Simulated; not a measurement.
# Charge state −1 of Ge_O in La2O3 (P-3m1), part 2 of 2

One charge state (−1) of a substitutional impurity in La2O3 (P-3m1), run in a cell of 40 host atoms with 1 O taken out and 1 Ge put in.

Plane-wave PAW DFT, PBEsol; relaxation and single points of a defect supercell at fixed charge in a uniform background.

So far: Starting point; Relaxing the atoms, PBEsol.

**2. Relaxing the atoms, PBEsol (continued)**

Level of this step: plane-wave PAW DFT, PBEsol; relaxation of all atoms of a defect supercell at fixed charge in a uniform background.

Step by step (22 of 27):

| step | energy less that of the first step (eV) | largest force component (eV/Å) |
| --- | --- | --- |
| 1 | 0.0000 | 5.8452 |
| 2 | -2.6794 | 0.9170 |
| 3 | -3.2730 | 0.7955 |
| 5 | -3.5087 | 0.1588 |
| 6 | -3.5213 | 0.0714 |
| 7 | -3.5162 | 0.2649 |
| 8 | -3.5290 | 0.0259 |
| 10 | -3.5291 | 0.1780 |
| 11 | -3.5326 | 0.0323 |
| 12 | -3.5354 | 0.0951 |
| 13 | -3.5567 | 0.2801 |
| 15 | -3.5883 | 0.3858 |
| 16 | -3.6229 | 0.6176 |
| 17 | -3.6769 | 0.3005 |
| 18 | -3.7066 | 0.2309 |
| 20 | -3.7538 | 0.1460 |
| 21 | -3.7652 | 0.2299 |
| 22 | -3.7729 | 0.1371 |
| 23 | -3.7772 | 0.0590 |
| 25 | -3.7790 | 0.0207 |
| 26 | -3.7785 | 0.0266 |
| 27 | -3.7793 | 0.0080 |

Relaxation steps 7, 10, 14, 26 were tried and not accepted.

The atoms that moved most (Å, from the sites as typed, ahead of the random displacement, the mean shift of all atoms taken out):

| atom | dx | dy | dz | length |
| --- | --- | --- | --- | --- |
| Ge18 | 0.474 | -0.276 | -0.554 | 0.779 |
| La7 | -0.133 | -0.477 | 0.177 | 0.526 |
| La37 | 0.341 | 0.353 | 0.174 | 0.521 |
| O20 | -0.347 | -0.105 | -0.106 | 0.378 |
| O30 | -0.078 | 0.351 | -0.108 | 0.376 |
| O28 | -0.249 | 0.144 | 0.235 | 0.371 |
| O40 | 0.199 | -0.113 | -0.233 | 0.327 |
| O29 | -0.114 | 0.067 | 0.223 | 0.260 |

The relaxed structure:

```xyz
40
Lattice="7.8117 0.0000 0.0000 -3.9059 6.7651 0.0000 0.0000 0.0000 12.0827" Properties=species:S:1:pos:R:3 pbc="T T T"
La    1.9663    1.1477    4.5221
La   -0.0291    2.2776    1.4931
O     1.9246    1.1266    2.0811
O    -0.0798    2.2796    3.8995
O     0.0866   -0.0530    0.0189
La    1.9481    1.0320   10.6623
La   -0.1422    1.7817    7.7026
O     1.9446    1.0101    8.2686
O    -0.0729    2.1530   10.0661
O     0.0619   -0.0372    5.9828
La    0.0308    4.4910    4.5922
La   -1.9510    5.6345    1.5016
O     0.0169    4.4981    2.1363
O    -1.9376    5.6277    3.9044
O    -1.9363    3.4415    0.0163
La    0.1121    4.4434   10.6622
La   -1.9657    5.6400    7.4675
Ge    0.4645    4.2374    7.6279
O    -1.8251    5.5618    9.9242
O    -2.3089    3.2813    5.9363
La    5.7279    1.2018    4.5164
La    3.8220    2.3027    1.4117
O     5.8232    1.1467    2.0172
O     3.8545    2.2839    3.6987
O     3.8594   -0.0485    0.0161
La    5.7592    1.1830   10.7826
La    3.7171    2.3627    7.5399
O     5.6007    1.2747    8.4160
O     3.7823    2.3256   10.1682
O     3.8186    0.3544    5.9344
La    3.8943    4.4869    4.5215
La    1.9171    5.6488    1.4932
O     3.8903    4.5327    2.0814
O     1.8894    5.6936    3.8994
O     1.8678    3.4325    0.0754
La    3.9824    4.5611   10.6618
La    2.2849    5.9939    7.6991
O     3.9979    4.5743    8.2685
O     2.0011    5.7495   10.0634
O     2.1433    3.2726    5.8098
```

The largest force component ends at 0.0080 eV/Å, within the tolerance of 0.01 eV/Å. The energy fell by 3.78 eV, counted from the randomly displaced start.

Neighbours of Ge18 at the end:

| atom | distance (Å) |
| --- | --- |
| La7 | 2.531 |
| La37 | 2.531 |
| O40 | 2.656 |
| La17 | 2.810 |
| La16 | 3.062 |
| La11 | 3.077 |
| O9 | 3.252 |
| O39 | 3.253 |

**3. Levels and charges at this geometry**

This run also reports how far each state near the gap is spread, and the spin density at the nuclei.

qm1_M1.point/input.yaml

```yaml
crystal:
  checkpoint: "../qm1_M1.relax.run"
  host: checkpoint
total_charge: -1
basis:
  ecutwfc: 420
  xc_grid: 2
hamiltonian:
  xc: pbesol
kpoints:
  mp_grid: { grid: [1, 1, 1], shift: [0.25, 0.25, 0.25] }
magnetization:
  spin_polarized: true
  initial_magnetization: 1
  spin_locking: { lock_magnetization: hard }
scf:
  occupations: { method: fermi_dirac, width: 0.01 }
  max_iter: 80
output:
  forces: true
  eigenvalues: true
  charged_corrections:
    epsilon: [4.91, 4.91, 4.84]
    static_epsilon: [26.37, 26.37, 27.12]
    defect_position: [0.333333, 0.666667, 0.677055]
  eigenstates: { localisation: true }
  populations: true
  efg: {}
checkpoint:
  read: "../qm1_M1.relax.run"
  write: "../qm1_M1.point.run"
  compress: false
  write_wavefunctions: false
  write_every: 100000
```

Started as:

```sh
> dft run input.yaml --threads 2 --pin off --max-ram 3768MiB --backend cpu --events-out ev --progress --plain --runs-dir out
```

Numbers of over 12 decimals in the logs are rounded to 6 here.

Log:

```text
[...]
crystal.checkpoint: the structure is that of <dir>, a `relax` run, at its step 27: its result, under pbesol at a charge of -1 e; 40 atoms read, 0 with a starting moment; crystal.structure_sha256 for this input is
La: projections on atomic orbitals take those of the free atom [Kr 4d10] 4f0 5s2 5p6 5d1 6s2, of charge +0.00 (hamiltonian.pseudopotentials.projection_atoms); the dataset's partial waves leave at most 1.9e-5 of an orbital's norm unspanned inside its sphere
La: output.efg is read without spin–orbit coupling, which moves field gradients at and beside such atoms by some per cent and up to a factor of two; PAW files take it under magnetization.noncollinear and magnetization.spin_orbit
[...]
Crystal: 40 atoms, lattice volume = 638.538 Å³
Basis set: ecut = 420 eV, 12383 PW (Γ), exchange–correlation on 108×108×162 points (8 copies of the dense FFT grid, shifted against one another)
Bands: 205, of which v1, the nominal top of the filled ones, is band 165 counted from 1 (164 counted from 0)
Symmetry: 1 space group operations
[...]
k-points: 1
[...]
Stability of the state it starts from, as read at its close in the collinear treatment: not read negative (Ritz values of 1 − χ₀K, real part plus size of imaginary part, from 1.1 to 1.4, by its mixing steps under no symmetry); [...]
Starting moments: Σ|m| = 1 μB on 40 of 40 sites; this step starts from the density that it was given
[...]
iter 1 solved again at ethr=5.05e-12 eV; its pass at ethr=3.10e-3 eV (dr2=1.66e-8 eV) is discarded
[...]
SCF iter   2: F=-115790.961134 eV  HF=-115790.961134 eV  |F-HF|=5.21e-9  |Δ(HF+E_count)|=   3.04e-9  Δρ=6.53e-7 (↑6.19e-7 ↓6.53e-7)  dr2=8.61e-9  dr2_m=1.25e-10  M=1.000 μB ∫|m|=1.095 μB  ethr=5.05e-12  ⟨swp⟩=2.5  Hψ=772  notcnv=0
SCF 1 converged in 2 iterations: F = -115790.961134 eV  dr2 = 8.61e-9
[...]
SCF converged after 2 iterations
Magnetization: 1.0000 μB (165.0000 up, 164.0000 down)
Absolute magnetization: 1.1011 μB (∫|ρ↑−ρ↓|, with the PAW one-centre terms)
[...]
Per-site moments (μB) at R_I (Å): [(0.00338619, 0.970382), (0.000147653, 0.953796), (0.000112869, 0.961330), [... 37 left out ...]
Free energy (F): -115790.961134 eV
[...]
Internal energy: -115790.961134 eV  (E = F + TS)
E sigma→0 (E₀):  -115790.961134 eV
Fermi energy:    12.399417 (↑ 12.946073, ↓ 12.295492) eV
[...]
--- Forces (eV/Å), atoms counted from 1 ---
  atom   1  La     0.00202639     0.00092842     0.00228233
  atom   2  La    -0.00080727    -0.00230280    -0.00016115
  [... 4 atoms left out ...]
  atom   7  La    -0.00020473     0.00044861     0.00456171
  [... 1 atom left out ...]
  atom   9  O     -0.00185928     0.00276968    -0.00076543
  [... 6 atoms left out ...]
  atom  16  La    -0.00185259    -0.00433532    -0.00488391
  atom  17  La     0.00322264     0.00318417     0.00303098
  atom  18  Ge     0.00201805     0.00471484     0.00162649
  atom  19  O      0.00124929     0.00115456     0.00424463
  [... 10 atoms left out ...]
  atom  30  O     -0.00419650     0.00294474    -0.00299898
  [... 6 atoms left out ...]
  atom  37  La    -0.00432817     0.00243778     0.00339011
  [... 1 atom left out ...]
  atom  39  O      0.00198851     0.00188846    -0.00245121
  atom  40  O      0.00173497    -0.00273774    -0.00351559
  max |Σ_I F_I| component: 1.07e-5 eV/Å
--- PAW observables at the nuclei: V_zz in 10²¹ V/m², potentials from the cell's mean, atoms counted from 1 ---
  [... 12 lines on atoms farther from the defect left out ...]
  atom   7  La V_zz =   +24.695168   η = 0.5253   by run symmetry: allowed
            electrostatic potential = -9879.459218 V   contact ρ = 2244042.957271 e/Å³   contact ρ_s (e/Å³): all electrons +0.145981, valence +0.221205
  [... 2 lines on atoms farther from the defect left out ...]
  atom   9  O  V_zz =    -1.549756   η = 0.7805   by run symmetry: allowed
[...]
atom  16  La V_zz =   +17.695982   η = 0.2308   by run symmetry: allowed
[...]
atom  17  La V_zz =   +10.427495   η = 0.8501   by run symmetry: allowed
[...]
atom  18  Ge V_zz =   +24.615192   η = 0.1153   by run symmetry: allowed
[...]
atom  19  O  V_zz =    +1.240654   η = 0.1390   by run symmetry: allowed
[...]
atom  30  O  V_zz =    +1.060148   η = 0.9988   by run symmetry: allowed
[...]
atom  37  La V_zz =   +24.397637   η = 0.5281   by run symmetry: allowed
[...]
atom  39  O  V_zz =    -1.544503   η = 0.7671   by run symmetry: allowed
[...]
atom  40  O  V_zz =    +2.375123   η = 0.6854   by run symmetry: allowed
[...]
F Makov-Payne    = n/a  (the rows are of the electrons' constant alone; dft place-levels tells what screens the charge)
[...]
--- Band table (eV) ---
[...]
--- Löwdin populations: 40 sites ---
  site symbol       q [e]    m [muB]
     0     La     10.2397     0.0070
     1     La     10.2367     0.0007
  [... 4 atoms left out ...]
     6     La     10.5772     0.0708
  [... 1 atom left out ...]
     8      O      6.4531     0.0026
  [... 6 atoms left out ...]
    15     La     10.2897     0.0815
    16     La     10.3267     0.1127
    17     Ge     14.0480     0.4128
    18      O      6.4713     0.0074
  [... 10 atoms left out ...]
    29      O      6.6072    -0.0002
  [... 6 atoms left out ...]
    36     La     10.5770     0.0705
  [... 1 atom left out ...]
    38      O      6.4528     0.0024
    39      O      6.5650     0.1455
  spilling = 0.002142 (of n_electrons = 329.000000)
```

Wall time 38 s (2 threads of Arm Neoverse V2, shared host); peak memory 1.6 GiB.

From eigenstates.tsv, first k-point; energies on the run's zero. The participation number counts the atoms that a state is spread over, of 40; bands count from 0.

| spin | band | energy (eV) | occupation | participation | largest share on | share |
| --- | --- | --- | --- | --- | --- | --- |
| down | 158 | 9.932 | 1.00 | 14.3 | O5 | 0.18 |
| down | 159 | 9.973 | 1.00 | 19.1 | O3 | 0.09 |
| down | 160 | 9.985 | 1.00 | 18.4 | O20 | 0.12 |
| down | 161 | 9.998 | 1.00 | 16.7 | O30 | 0.12 |
| down | 162 | 11.755 | 1.00 | 5.4 | Ge18 | 0.36 |
| down | 163 | 11.926 | 1.00 | 4.2 | Ge18 | 0.47 |
| down | 164 | 12.665 | 0.00 | 5.4 | Ge18 | 0.39 |
| down | 165 | 13.787 | 0.00 | 12.3 | La37 | 0.17 |
| down | 166 | 14.015 | 0.00 | 20.6 | La7 | 0.11 |
| down | 167 | 14.152 | 0.00 | 29.0 | La11 | 0.05 |
| down | 168 | 14.332 | 0.00 | 26.5 | La22 | 0.09 |
| up | 159 | 9.963 | 1.00 | 19.6 | O3 | 0.09 |
| up | 160 | 9.980 | 1.00 | 18.9 | O20 | 0.11 |
| up | 161 | 9.993 | 1.00 | 15.7 | O30 | 0.12 |
| up | 162 | 11.622 | 1.00 | 5.4 | Ge18 | 0.37 |
| up | 163 | 11.782 | 1.00 | 4.2 | Ge18 | 0.47 |
| up | 164 | 12.134 | 1.00 | 4.9 | Ge18 | 0.41 |
| up | 165 | 13.758 | 0.00 | 13.6 | La37 | 0.15 |
| up | 166 | 13.932 | 0.00 | 15.0 | La7 | 0.14 |
| up | 167 | 14.134 | 0.00 | 27.7 | La11 | 0.06 |
| up | 168 | 14.313 | 0.00 | 27.5 | La22 | 0.08 |
| up | 169 | 14.367 | 0.00 | 30.3 | La2 | 0.05 |

Under PBEsol at one point at (¼, ¼, ¼), the highest filled state is spin up, spread over 5 of 40 atoms, and the lowest empty one, 0.53 eV above it, is spin down, spread over 5 of 40 atoms.

Valence electrons by atom (Löwdin), nearest atoms first, with the excess over far atoms of the same element, which can also hold differences between inequivalent host sites (the log counts sites from 0):

| atom | distance from the centre (Å) | electrons | excess |
| --- | --- | --- | --- |
| Ge18 | 0.77 | 14.048 | - |
| La17 | 2.38 | 10.327 | 0.088 |
| La16 | 2.49 | 10.290 | 0.051 |
| O19 | 2.73 | 6.471 | -0.020 |
| La37 | 2.77 | 10.577 | 0.338 |
| La7 | 2.77 | 10.577 | 0.338 |
| O39 | 3.01 | 6.453 | -0.038 |
| O9 | 3.02 | 6.453 | -0.038 |

The largest moments in the atoms' spheres: Ge18 0.20, O40 0.13, La17 0.03, La37 0.02, La7 0.02, La16 0.02 μB.

Contact couplings A = (2/3) μ0 ge μB gN μN ρs / (2S h), for each element's most abundant magnetic isotope:

| atom | isotope | distance from the centre (Å) | contact spin density (e/Å³) | A (MHz) |
| --- | --- | --- | --- | --- |
| La17 | 139La | 2.38 | 1.89 | 177.8 |
| La16 | 139La | 2.49 | 0.671 | 63.3 |
| O40 | 17O | 3.43 | 0.602 | -54.0 |
| Ge18 | 73Ge | 0.77 | 1.25 | -29.0 |
| La11 | 139La | 3.59 | 0.227 | 21.4 |
| La37 | 139La | 2.77 | 0.164 | 15.4 |
| La7 | 139La | 2.77 | 0.146 | 13.8 |
| La1 | 139La | 5.34 | 0.0817 | 7.7 |
| La6 | 139La | 4.56 | 0.0677 | 6.4 |
| La31 | 139La | 5.34 | 0.0674 | 6.4 |

**4. Summary of results**

| Item | Value |
| --- | --- |
| charge | −1 |
| total moment | 1.00 μB, locked in the input |
| energy gained in the first finished relaxation of this state as set up | 3.78 eV, from the randomly displaced start |
| largest displacement from the ideal sites | 0.78 Å |
| neighbours of Ge18 | La 2.53, La 2.53, O 2.66, La 2.81, La 3.06, La 3.08 Å |
| move of Ge18 off its site | 0.78 Å |
| highest filled state at the first k-point | spin up, spread over 5 of 40 atoms |
| lowest empty state at the first k-point | 0.53 eV above it, spin down, spread over 5 of 40 atoms |
| largest contact hyperfine coupling | 178 MHz (139La, La17) |

At charge −1 the cell relaxes by 3.78 eV from its start (a figure that depends in part on that start) in its first finished relaxation; after the last one (PBEsol) atoms stand up to 0.78 Å from the ideal sites; at the first k-point the highest filled state is spread over 5 of 40 atoms and the lowest empty one lies 0.53 eV above it. The energy fell by 3.779 eV from the randomly displaced start; against the sites as typed, Ge18 ends farthest off, by 0.78 Å, once the mean shift is taken out. Ge18 ends 0.77 Å from where it was put, so the defect's name tells the start alone. What this leaves open: one k-point off the zone centre stands for the whole zone; the images are only 7.8 Å apart; PBEsol makes the gap too small and tends to spread out bound carriers; spin–orbit coupling, which can matter with heavy atoms, is left out.

[Logs are printed without paths, hosts, clocks, repeated set-up lines and the standing remarks that a program may print on its own settings, such as how far it seeks lower states.]

[Hosts, paths, dates, database ids (printed as entryN), source tags and the programs' standing remarks are cut or masked in the printed files.]

[A defect's name tells the site on which it was built; relaxed atoms can leave that site.]

[For some hosts the program warned that the k-mesh of the response run may be too coarse for force constants and the static dielectric constant; such warnings are not shown here.]
